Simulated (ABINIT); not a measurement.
**Beyond one shot: Ca2Ge (Fm-3m)**

Wanted: G0W0 and self-consistent gaps of Ca2Ge (Fm-3m), with the cost of the cycles.

Calculated with ABINIT 10.8.3; LDA and many-body steps on it, plane waves.

## (1) Set-up

Symmetry: Fm-3m, No. 225, cubic system. The conventional cell has a = 7.187 Å, b = 7.187 Å, c = 7.187 Å, α = 90.00°, β = 90.00°, γ = 90.00°. Nearest to Ca lie 4 Ge at 3.11 Å. Nearest to Ge lie 8 Ca at 3.11 Å. Farther neighbours are not listed.

The cell and positions are those that the Materials Project relaxed with its own functionals (PBE, PBE+U or r2SCAN), kept fixed.

## (2) Empty states on the mesh, 2×2×2 mesh, 59 bands

This step: ABINIT 10.8.3; DFT, LDA, plane waves, norm-conserving pseudopotentials.

The sums over transitions need many empty states on a uniform mesh; this step solves for them.

Input file run.abi:

```
acell 3*1.0 Angstrom
rprim 
  -0.000000000000 3.593705330000 3.593705330000
  3.593705330000 -0.000000000000 3.593705330000
  3.593705330000 3.593705330000 -0.000000000000
ntypat 2
znucl 20 32
natom 3
typat 1 1 2
xred 
  0.750000000000 0.750000000000 0.750000000000
  0.250000000000 0.250000000000 0.250000000000
  0.000000000000 0.000000000000 0.000000000000
pp_dirpath "pseudos"
pseudos "Ca.upf, Ge.upf"
ecut 35
ngkpt 2 2 2
nshiftk 1
shiftk 0 0 0
kptopt 1
chksymbreak 0
iscf -2
irdden 1
istwfk *1
nband 59
nbdbuf 4
tolwfr 1e-09
nstep 60
prtvol 0
indata_prefix "in"
outdata_prefix "out"
tmpdata_prefix "tmp"
```

Command:

```console
OMP_NUM_THREADS=1 mpirun -n 4 abinit run.abi > log
```

Numbers of over 12 decimals in the logs are rounded to 6 here.

What it wrote:

```text
.Version 10.8.3 of ABINIT. v10.8.2 released Aug 2026.

 Symmetries : space group Fm -3 m (#225); Bravais cF (face-center cubic)
[... echo of the input left out ...]
== DATASET  1 ==================================================================
-   mpi_nproc: 4, omp_nthreads: 1 (-1 if OMP is not activated)
-    --> not optimal distribution: autoparal keyword recommended in input file <--

--- !DatasetInfo
iteration_state: {dtset: 1, }
dimensions: {natom: 3, nkpt: 3, mband: 59, nsppol: 1, nspinor: 1, nspden: 1, mpw: 6230, }
cutoff_energies: {ecut:  35.0, pawecutdg:  -1.0, }
[...]
0.74219    0.81699    0.81699    0.81699    0.85671    0.85671    0.85671    0.88440
   0.88440    1.02532    1.02532    1.02532    1.04820    1.04820    1.04820    1.06743
   1.06798    1.06825    1.06901
 prteigrs : prtvol=0 or 1, do not print more k-points.

== END DATASET(S) ==============================================================
================================================================================

 -outvars: echo values of variables after computation  --------
            nband          59
             nkpt           3
          spgroup         225
 [... the other variables as echoed above ...]

 Calculation completed.
```

It took 27 s on 4 MPI ranks of Arm Neoverse N1, shared host; peak memory 0.3 GiB; 1.8 min of CPU time.

Numbers from this step:

```
gap                                                           : 0.5483 eV
k of the valence top                                          : 0.5, 0.5, 0
k of the conduction bottom                                    : 0.5, 0.5, 0
least direct gap                                              : 0.5483 eV
k points computed                                             : 3
lowest point of the top converged band, above the valence top : 23.17 eV
```

On this mesh the gap is 0.548 eV.

The density comes from a self-consistent run that is not shown.

## (3) Screening, 2×2×2 mesh, 55 bands, screening to 87.1 eV

The RPA dielectric matrix is built and inverted for each q.

This step: RPA screening on LDA, plane waves, norm-conserving pseudopotentials.

Changes to run.abi since step 2:

```diff
@@ -21,10 +21,11 @@
 chksymbreak 0
-iscf -2
-irdden 1
 istwfk *1
-nband 59
-nbdbuf 4
-tolwfr 1e-09
-nstep 60
-prtvol 0
+occopt 1
+irdwfk 1
+optdriver 3
+nband 55
+ecuteps 3.2
+inclvkb 2
+awtr 1
+symchi 1
 indata_prefix "in"
```

What it wrote:

```text
.Version 10.8.3 of ABINIT. v10.8.2 released Aug 2026.

 Symmetries : space group Fm -3 m (#225); Bravais cF (face-center cubic)
[... echo of the input left out ...]
== DATASET  1 ==================================================================
-   mpi_nproc: 4, omp_nthreads: 1 (-1 if OMP is not activated)

--- !DatasetInfo
iteration_state: {dtset: 1, }
dimensions: {natom: 3, nkpt: 3, mband: 55, nsppol: 1, nspinor: 1, nspden: 1, mpw: 6230, }
cutoff_energies: {ecut:  35.0, pawecutdg:  -1.0, }
electrons: {nelect:   3.40000000E+01, charge:   0.00000000E+00, occopt:   1.00000000E+00, tsmear:   1.00000000E-02, }

 SCREENING: Calculation of the susceptibility and dielectric matrices

 Based on a program developped by R.W. Godby, V. Olevano, G. Onida, and L. Reining.
 Incorporated in ABINIT by V. Olevano, G.-M. Rignanese, and M. Torrent.
.Using double precision arithmetic ; gwpc =  8

[... cell and pseudopotentials left out ...]
--------------------------------------------------------------------------------

 ==== K-mesh for the wavefunctions ====
 Number of points in the irreducible wedge :     3
[... list of points left out ...]
 Together with 48 symmetry operations and time-reversal symmetry
 yields     8 points in the full Brillouin Zone.

 ==== Q-mesh for the screening function ====
 Number of points in the irreducible wedge :     3
[... list of points left out ...]
 Together with 48 symmetry operations and time-reversal symmetry
 yields     8 points in the full Brillouin Zone.

 setmesh: FFT mesh size selected  =    36x   36x   36
          total number of points  =        46656

 vcoul_init : cutoff-mode = AUXILIARY_FUNCTION
 q-points for optical limit:   1
     1)      0.000010    0.000020    0.000030

- screening: taking advantage of time-reversal symmetry
- Maximum band index for partially occupied states nbvw = 17
- Remaining bands to be divided among processors   nbcw = 38
- Number of bands treated by each node ~9

 Number of electrons calculated from density =   34.0000; Expected =   34.0000
 average of density, n =  0.054278
 r_s =    1.6384
 omega_plasma =   22.4734 [eV]

 calculating chi0 at frequencies [eV] :
  1    0.000000E+00    0.000000E+00
  2    0.000000E+00    2.247336E+01

--------------------------------------------------------------------------------
  q-point number  1        q = ( 0.000000, 0.000000, 0.000000) [r.l.u.]
--------------------------------------------------------------------------------
[... chi0 elements left out ...]
 For q-point:  0.000010 0.000020 0.000030
  dielectric constant =  63.6396
  dielectric constant without local fields =  84.3788

  Average fulfillment of the sum rule on Im[epsilon] for q-point    1 :     38.70  [%]
[... wings left out ...]
  q-point number  2        q = ( 0.500000, 0.000000, 0.000000) [r.l.u.]
--------------------------------------------------------------------------------
[... chi0 elements left out ...]
  Average fulfillment of the sum rule on Im[epsilon] for q-point    2 :     45.79  [%]

 [... 1 further q-points ...]
```

Elapsed: 8.5 s, on 4 MPI ranks; peak memory 0.67 GiB.

Numbers from this step:

- ε∞ with local fields, on this mesh, along the program's q direction: 63.64
- the same without local fields: 84.38
- plasma frequency: 22.47 eV
- plane waves in the screening matrix: 169

Local fields lower ε∞ by 25 %. On a Γ-centred mesh this coarse the value itself is usually too large, while a short band sum pulls it down.

## (4) G0W0

The self-energy is evaluated for the states that the input lists, and the levels follow from it, in one-shot runs by the linearised quasiparticle equation.

This step: G0W0 on LDA, plane waves, norm-conserving pseudopotentials.

Changes to run.abi since step 3:

```diff
@@ -24,8 +24,17 @@
 irdwfk 1
-optdriver 3
+optdriver 4
 nband 55
+gwcalctyp 0
+ecutsigx 35
+symsigma 1
+nkptgw 2
+kptgw 
+  0.5000000000 0.5000000000 0.0000000000
+  0.0000000000 0.0000000000 0.0000000000
+bdgw 
+  16 19
+  15 20
 ecuteps 3.2
-inclvkb 2
-awtr 1
-symchi 1
+irdscr 1
+ppmodel 1
 indata_prefix "in"
```

What it wrote:

```text
.Version 10.8.3 of ABINIT. v10.8.2 released Aug 2026.

 Symmetries : space group Fm -3 m (#225); Bravais cF (face-center cubic)
[... echo of the input left out ...]
== DATASET  1 ==================================================================
-   mpi_nproc: 4, omp_nthreads: 1 (-1 if OMP is not activated)

--- !DatasetInfo
iteration_state: {dtset: 1, }
dimensions: {natom: 3, nkpt: 3, mband: 55, nsppol: 1, nspinor: 1, nspden: 1, mpw: 6230, }
cutoff_energies: {ecut:  35.0, pawecutdg:  -1.0, }
electrons: {nelect:   3.40000000E+01, charge:   0.00000000E+00, occopt:   1.00000000E+00, tsmear:   1.00000000E-02, }

 SIGMA: Calculation of the GW corrections

 Based on a program developped by R.W. Godby, V. Olevano, G. Onida, and L. Reining.
 Incorporated in ABINIT by V. Olevano, G.-M. Rignanese, and M. Torrent.
.Using double precision arithmetic ; gwpc =  8

[... cell and pseudopotentials left out ...]
--------------------------------------------------------------------------------

 ==== K-mesh for the wavefunctions ====
 Number of points in the irreducible wedge :     3
[... list of points left out ...]
 Together with 48 symmetry operations and time-reversal symmetry
 yields     8 points in the full Brillouin Zone.

 ==== Q-mesh for screening function ====
 Number of points in the irreducible wedge :     3
[... list of points left out ...]
 Together with 48 symmetry operations and time-reversal symmetry
 yields     8 points in the full Brillouin Zone.

 vcoul_init : cutoff-mode = AUXILIARY_FUNCTION
 q-points for optical limit:   1
     1)      0.000010    0.000020    0.000030
 setmesh: FFT mesh size selected  =    54x   54x   54
          total number of points  =       157464

 Number of electrons calculated from density =   34.0000; Expected =   34.0000
 average of density, n =  0.054278
 r_s =    1.6384
 omega_plasma =   22.4734 [eV]

 === KS Band Gaps ===
  >>>> For spin  1
   Minimum direct gap =   0.5482 [eV], located at k-point      :   0.5000  0.5000  0.0000
   Fundamental gap    =   0.5482 [eV], Top of valence bands at :   0.5000  0.5000  0.0000
                                       Bottom of conduction at :   0.5000  0.5000  0.0000
 SIGMA fundamental parameters:
 PLASMON POLE MODEL  1
 number of plane-waves for SigmaX                 6183
 number of plane-waves for SigmaC and W            169
 number of plane-waves for wavefunctions          6183
 number of bands                                    55
 number of independent spin polarizations            1
 number of spinorial components                      1
 number of k-points in IBZ                           3
 number of q-points in IBZ                           3
 number of symmetry operations                      48
 number of k-points in BZ                            8
 number of q-points in BZ                            8
 number of frequencies for dSigma/dE                 9
 frequency step for dSigma/dE [eV]                0.25
 number of omega for Sigma on real axis              0
 max omega for Sigma on real axis  [eV]           0.00
 zcut for avoiding poles [eV]                     0.10

 EPSILON^-1 parameters (SCR file):
 dimension of the eps^-1 matrix on file            169
 dimension of the eps^-1 matrix used               169
 number of plane-waves for wavefunctions          6183
 number of bands                                    55
 number of q-points in IBZ                           3
 number of frequencies                               2
 number of real frequencies                          1
 number of imag frequencies                          1

 matrix elements of self-energy operator (all in [eV])

 Perturbative Calculation

--- !SelfEnergy_ee
iteration_state: {dtset: 1, }
kpoint     : [   0.500,    0.500,    0.000, ]
spin       : 1
KS_gap     :    0.548
QP_gap     :    1.139
Delta_QP_KS:    0.591
data: !SigmaeeData |
     Band     E0 <VxcDFT>   SigX SigC(E0)      Z dSigC/dE  Sig(E)    E-E0       E
       16   3.440 -10.703 -12.366   1.777   0.773  -0.294 -10.615   0.088   3.528
       17   3.440 -10.703 -12.366   1.777   0.773  -0.294 -10.615   0.088   3.528
       18   3.988  -8.170  -3.892  -3.413   0.785  -0.273  -7.490   0.679   4.667
       19   5.084 -10.729  -5.225  -3.867   0.776  -0.289  -9.459   1.270   6.353

--- !SelfEnergy_ee
iteration_state: {dtset: 1, }
kpoint     : [   0.000,    0.000,    0.000, ]
spin       : 1
KS_gap     :    1.561
QP_gap     :    1.852
Delta_QP_KS:    0.291
data: !SigmaeeData |
     Band     E0 <VxcDFT>   SigX SigC(E0)      Z dSigC/dE  Sig(E)    E-E0       E
       15   3.044 -10.949 -11.991   1.525   0.771  -0.298 -10.577   0.372   3.416
       16   3.044 -10.949 -11.991   1.525   0.771  -0.298 -10.577   0.372   3.416
       17   3.044 -10.949 -11.991   1.525   0.771  -0.298 -10.577   0.372   3.416
       18   4.606  -9.138  -4.890  -3.404   0.785  -0.273  -8.475   0.663   5.269
       19   5.251 -11.827  -5.754  -4.051   0.771  -0.297 -10.269   1.558   6.810
       20   5.251 -11.827  -5.754  -4.051   0.771  -0.297 -10.269   1.558   6.810

== END DATASET(S) ==============================================================
================================================================================

 -outvars: echo values of variables after computation  --------
           etotal      0.0000000000E+00
            nband          55
             nkpt           3
          spgroup         225
 [... the other variables as echoed above ...]

 Calculation completed.
```

It took 6.5 s on 4 MPI ranks; peak memory 0.75 GiB.

Numbers from this step:

```yaml
g0w0_gap_on_the_points_computed: 1.139 eV
starting_gap_on_the_mesh: 0.5483 eV
k_of_the_valence_top: 0.5, 0.5, 0
k_of_the_conduction_bottom: 0.5, 0.5, 0
z_at_the_valence_top: 0.773
z_at_the_conduction_bottom: 0.785
least_direct_g0w0_gap_on_the_computed_points: 1.139 eV
```

The gap on the mesh goes from 0.55 eV to 1.14 eV, a correction of +0.59 eV.

## (5) QSGW, cycle 1

This step: QSGW on LDA, plane waves, norm-conserving pseudopotentials.

Changes to run.abi since step 4:

```diff
@@ -26,12 +26,14 @@
 nband 55
-gwcalctyp 0
+gwcalctyp 28
 ecutsigx 35
-symsigma 1
-nkptgw 2
+symsigma 0
+nkptgw 3
 kptgw 
+  0.0000000000 0.0000000000 0.0000000000
+  0.5000000000 0.0000000000 0.0000000000
   0.5000000000 0.5000000000 0.0000000000
-  0.0000000000 0.0000000000 0.0000000000
 bdgw 
-  16 19
-  15 20
+  14 26
+  14 26
+  14 26
 ecuteps 3.2
```

What it wrote:

```text
.Version 10.8.3 of ABINIT. v10.8.2 released Aug 2026.

 Symmetries : space group Fm -3 m (#225); Bravais cF (face-center cubic)
[... echo of the input left out ...]
== DATASET  1 ==================================================================
-   mpi_nproc: 4, omp_nthreads: 1 (-1 if OMP is not activated)

--- !DatasetInfo
iteration_state: {dtset: 1, }
dimensions: {natom: 3, nkpt: 3, mband: 55, nsppol: 1, nspinor: 1, nspden: 1, mpw: 6230, }
cutoff_energies: {ecut:  35.0, pawecutdg:  -1.0, }
electrons: {nelect:   3.40000000E+01, charge:   0.00000000E+00, occopt:   1.00000000E+00, tsmear:   1.00000000E-02, }

 SIGMA: Calculation of the GW corrections

 Based on a program developped by R.W. Godby, V. Olevano, G. Onida, and L. Reining.
 Incorporated in ABINIT by V. Olevano, G.-M. Rignanese, and M. Torrent.
.Using double precision arithmetic ; gwpc =  8

[... cell and pseudopotentials left out ...]
--------------------------------------------------------------------------------

 ==== K-mesh for the wavefunctions ====
 Number of points in the irreducible wedge :     3
[... list of points left out ...]
 Together with 48 symmetry operations and time-reversal symmetry
 yields     8 points in the full Brillouin Zone.

 ==== Q-mesh for screening function ====
 Number of points in the irreducible wedge :     3
[... list of points left out ...]
 Together with 48 symmetry operations and time-reversal symmetry
 yields     8 points in the full Brillouin Zone.

 vcoul_init : cutoff-mode = AUXILIARY_FUNCTION
 q-points for optical limit:   1
     1)      0.000010    0.000020    0.000030
 setmesh: FFT mesh size selected  =    54x   54x   54
          total number of points  =       157464

 Number of electrons calculated from density =   34.0000; Expected =   34.0000
[...]
--- !SelfEnergy_ee
iteration_state: {dtset: 1, }
kpoint     : [   0.500,    0.000,    0.000, ]
spin       : 1
KS_gap     :    2.469
QP_gap     :    3.758
Delta_QP_KS:    1.289
data: !SigmaeeData |
     Band     E_DFT   <VxcDFT>   E(N-1)  <Hhartree>   SigX  SigC[E(N-1)]    Z     dSigC/dE  Sig[E(N)]  DeltaE  E(N)_pert E(N)_diago
[...]
--- !SelfEnergy_ee
iteration_state: {dtset: 1, }
kpoint     : [   0.500,    0.500,    0.000, ]
spin       : 1
KS_gap     :    0.548
QP_gap     :    1.299
Delta_QP_KS:    0.751
data: !SigmaeeData |
     Band     E_DFT   <VxcDFT>   E(N-1)  <Hhartree>   SigX  SigC[E(N-1)]    Z     dSigC/dE  Sig[E(N)]  DeltaE  E(N)_pert E(N)_diago
[...]
25     8.686   -16.168     8.686    24.854    -8.115    -4.899     1.000     0.000   -13.014     3.154    11.840    11.840
       26     9.110   -15.882     9.110    24.992    -8.111    -4.863     1.000     0.000   -12.974     2.907    12.018    12.035

 New Fermi energy :        1.581773E-01 Ha ,    4.304222E+00 eV

 === QP Band Gaps ===
  >>>> For spin  1
   Minimum direct gap =   1.3341 [eV], located at k-point      :   0.5000  0.5000  0.0000
   Fundamental gap    =   1.1035 [eV], Top of valence bands at :   0.5000  0.0000  0.0000
                                       Bottom of conduction at :   0.5000  0.5000  0.0000

 writing QP data on file : out_QPS

 Convergence of QP corrections
 >>>>> For spin  1 <<<<<
.  kptgw no:  1; Maximum DeltaE = (   0.000   0.000) for band index:  8
.  kptgw no:  2; Maximum DeltaE = (   1.555  -0.001) for band index: 13
.  kptgw no:  3; Maximum DeltaE = (   2.495   0.000) for band index: 12

== END DATASET(S) ==============================================================
================================================================================

 -outvars: echo values of variables after computation  --------
           etotal      0.0000000000E+00
            nband          55
             nkpt           3
          spgroup         225
 [... the other variables as echoed above ...]

 Calculation completed.
```

The job ended after 19 s (4 MPI ranks; peak memory 1.2 GiB).

Numbers from this step:

```yaml
quasiparticle_gap_on_the_points_computed: 1.104 eV
gap_of_the_density_functional_on_the_mesh: 0.5483 eV
k_of_the_valence_top: 0.5, 0, 0
k_of_the_conduction_bottom: 0.5, 0.5, 0
z_at_the_valence_top: 1
z_at_the_conduction_bottom: 1
least_direct_quasiparticle_gap_on_the_computed_points: 1.334 eV
```

Against G0W0 in ABINIT (2×2×2 mesh, 55 bands, screening to 87.1 eV, Godby-Needs plasmon pole), the gap moves by −0.035 eV.

(Continued in part 2 of 2.)

[Paths, hosts, dates, memory and timing lines, banners, echoed tables and standing remarks are left out of the program output.]

[Logs are printed without paths, hosts, clocks, repeated set-up lines and the standing remarks that a program may print on its own settings, such as how far it seeks lower states.]

[Runs of the session that timed out or met a known fault of the program may be left out.]

[Hosts, paths, dates, database ids (printed as entryN), source tags and the programs' standing remarks are cut or masked in the printed files.]

[G0W0 gaps are taken among the corrected bands and points alone; a level outside them can change the order at an edge.]

[Where the unnamed code stands beside ABINIT at settings called matched, ABINIT's density can come from a denser mesh and the files from another edition; pairs whose starting gaps differed by over 0.03 eV were left out, so agreement reads better than it is.]
